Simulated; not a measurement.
## MgB2 (P6/mmm): heat capacity C_V against temperature, fitted and tested on a withheld row

System: MgB2 (P6/mmm), 1 Mg and 2 B in the cell. Cell as run: a = 3.062, b = 3.062, c = 3.505 Å, angles 90.0, 90.0, 120.0°, 3 atoms. From the study “MgB2 (P6/mmm): phonons and vibrational spectra”.

Method: DFT PBEsol, scalar-relativistic, plane waves, PAW. Settings shared by all rows: cutoff 420 eV, 15×15×12 k-mesh, 3×3×2 q-mesh, Methfessel-Paxton occupations, smearing width 0.15 eV. The program's warnings: eigensolver not converged and phonon interpolation lacks quadrupole term. The q mesh stands for a supercell only 7.0 Å across, so branches between the solved wavevectors are rough. A phonon run warned that its eigensolver left some bands unconverged in a pass. These are harmonic frequencies at zero temperature: anharmonic shifts, linewidths and thermal expansion are left out.

Harmonic thermodynamic functions per atom, from the density of states. Interpolated from a 3×3×2 q mesh, rough between the solved points.

Results; the value marked ? is withheld:

```
temperature (K)  heat capacity C_V (J/mol-atom/K)
              0                              0.00
             50                              0.44
            100                              3.61
            200                             11.12
            300                             16.22
            400                             19.20
            500                             20.96
            600                             22.04
            700                             22.75
            800                             23.23
            900                                 ?
           1000                             23.82
```

Choose a law, fit it, and give the withheld heat capacity C_V (temperature = 900 K).

**Law.** At high temperature the harmonic heat capacity approaches 3R as C_V = 3R (1 − Θ²/20T²), a straight line in 1/T², with Θ the second-moment Debye temperature. Only rows above 0.85 × 3R are used. In symbols, C_V = c0 + c1 (10⁴/T²), with heat capacity C_V in J/mol-atom/K.

**Fit.** Least squares on 4 rows: the means are 0.0184528 for 10⁴/T² and 22.96 for the value; the sums about the means are Sxx = 1.7023e-4 and Sxy = -0.0170227. So c1 = Sxy/Sxx = -99.9991 and c0 = 22.96 − c1 × 0.0184528 = 24.8053.

```
temperature (K)    10⁴/T²  computed     fit  computed − fit
            600  0.027778     22.04  22.028           0.012
            700  0.020408     22.75  22.765          -0.015
            800  0.015625     23.23  23.243          -0.013
           1000      0.01     23.82  23.805           0.015
```

The intercept, 24.81, stands against 3R = 24.94 J/(mol K). From the slope, Θ = √(−20 × 10⁴ c1 / c0) = 898 K. The 1/T⁴ term that the line leaves out flattens the slope, so this Θ is somewhat low.

**Prediction.** At temperature = 900 K, 10⁴/T² = 0.012346, so the law predicts 23.571 J/mol-atom/K. The computed value is 23.57 J/mol-atom/K, within one unit of its last digit of the prediction. The row lies between fitted rows, so this is an interpolation. The miss is of the size of the rounding of the printed values.

Run time: 90 s on 4 threads of Arm Neoverse V2, shared host (DFPT phonons, PBEsol, MgB2, 3 atoms, k-mesh 15×15×12, cutoff 420 eV, q-mesh 3×3×2).

[Logs are printed without paths, hosts, clocks, repeated set-up lines and the standing remarks that a program may print on its own settings, such as how far it seeks lower states.]

[Hosts, paths, dates, database ids (printed as entryN), source tags and the programs' standing remarks are cut or masked in the printed files.]
